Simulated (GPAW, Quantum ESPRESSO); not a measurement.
The O K edge of atom 3 in RbHO (P2_1/m), with 1 H at 0.97 Å, 1 Rb at 2.78 Å, 4 Rb at 2.91 to 3.02 Å and 1 Rb at 3.31 Å (7-fold, site symmetry m), was computed in 2 ways: full core hole (charged cell) and no core hole. Program and functional: Quantum ESPRESSO XSpectra, LDA, Lorentzian half width 0.3 eV up to 4 eV, rising linearly to 2.5 eV at 25 eV; cells of 6 and 12 atoms (the run without a hole in the smaller).

Each run is counted from its own lowest empty level or Fermi level and scaled to a mean of 1 over its first 20 eV. (XSpectra's own axis starts at xe0, in the gap; it has been shifted.)

```tsv
E (eV)	run 1	run 2
-2.00	0.05	0.03
-1.25	0.07	0.04
-0.50	0.13	0.06
0.25	0.39	0.12
1.00	1.53	0.29
1.75	1.02	0.66
2.50	1.56	1.34
3.25	1.64	1.68
4.00	1.29	1.20
4.75	1.05	1.04
5.50	1.34	1.30
6.25	1.33	1.42
7.00	1.14	1.37
7.75	1.05	1.29
8.50	1.07	1.23
9.25	0.96	1.11
10.00	0.85	1.01
10.75	0.81	0.96
11.50	0.81	0.91
12.25	0.81	0.87
13.00	0.82	0.86
13.75	0.83	0.86
14.50	0.87	0.90
15.25	0.90	0.97
16.00	0.90	1.00
16.75	0.85	0.97
17.50	0.80	0.93
18.25	0.76	0.87
19.00	0.74	0.83
19.75	0.73	0.80
20.50	0.72	0.78
21.25	0.72	0.77
22.00	0.72	0.76
22.75	0.72	0.75
23.50	0.71	0.75
24.25	0.70	0.74
25.00	0.69	0.73
25.75	0.68	0.72
26.50	0.66	0.71
27.25	0.65	0.70
28.00	0.63	0.68
28.75	0.61	0.67
29.50	0.60	0.65
30.25	0.59	0.64
31.00	0.58	0.62
31.75	0.57	0.61
```

Q: Which run is which?

Run 1: full core hole (charged cell) (area from −2 to 6 eV 7.7, main maxima 1.3 eV (2.00), 3.1 eV (1.67), 5.8 eV (1.42) and 15.5 eV (0.90)). Run 2: no core hole (area from −2 to 6 eV 5.9, main maxima 3.3 eV (1.68), 6.5 eV (1.44) and 16.0 eV (1.00)). With each curve scaled to its own mean, the area from −2 to 6 eV with the hole is 7.7 against 5.9, and the centre of weight from −1 to 20 eV moves by -0.9 eV: the hole pulls the absorber's empty states down.

Measured cost of this study's runs, whether or not they are used above (LDA, RbHO, cutoff 50 Ry), on shared hosts:

| program | run | atoms | k-mesh | core hole | hardware | wall time |
| --- | --- | --- | --- | --- | --- | --- |
| Quantum ESPRESSO's pw.x | SCF | 6 | 7×7×5 | – | 4 MPI ranks of Arm Neoverse V2 | 32 s |
| Quantum ESPRESSO's xspectra.x | a stored spectrum broadened anew | 6 | 6×6×4 | – | 1 thread of Arm Neoverse V2 | 6.1 s |
| Quantum ESPRESSO's pw.x | SCF | 12 | 3×3×3 | FCH | 4 MPI ranks of Arm Neoverse V2 | 27 s |
| Quantum ESPRESSO's xspectra.x | a stored spectrum broadened anew | 12 | 4×4×4 | FCH | 1 thread of Arm Neoverse V2 | 3.6 s |

Each time is that of one step. Some steps read the files of earlier runs, which need not all be listed here.

[Banner, clock and machine lines of the logs are left out without a mark of their own.]

[Logs are printed without paths, hosts, clocks, repeated set-up lines and the standing remarks that a program may print on its own settings, such as how far it seeks lower states.]

[Hosts, paths, dates, database ids (printed as entryN), source tags and the programs' standing remarks are cut or masked in the printed files.]

[Lists of maxima count a maximum above −3 eV only where it reaches 4 % of the highest in the window and stands out from its surroundings by 2 % of it (1.5 % where it reaches 55 %); shoulders and weaker maxima are passed over, and of the rest the first, up to two pre-edge ones and the few strongest are named.]

[This study's Quantum ESPRESSO runs used version 7.5.]
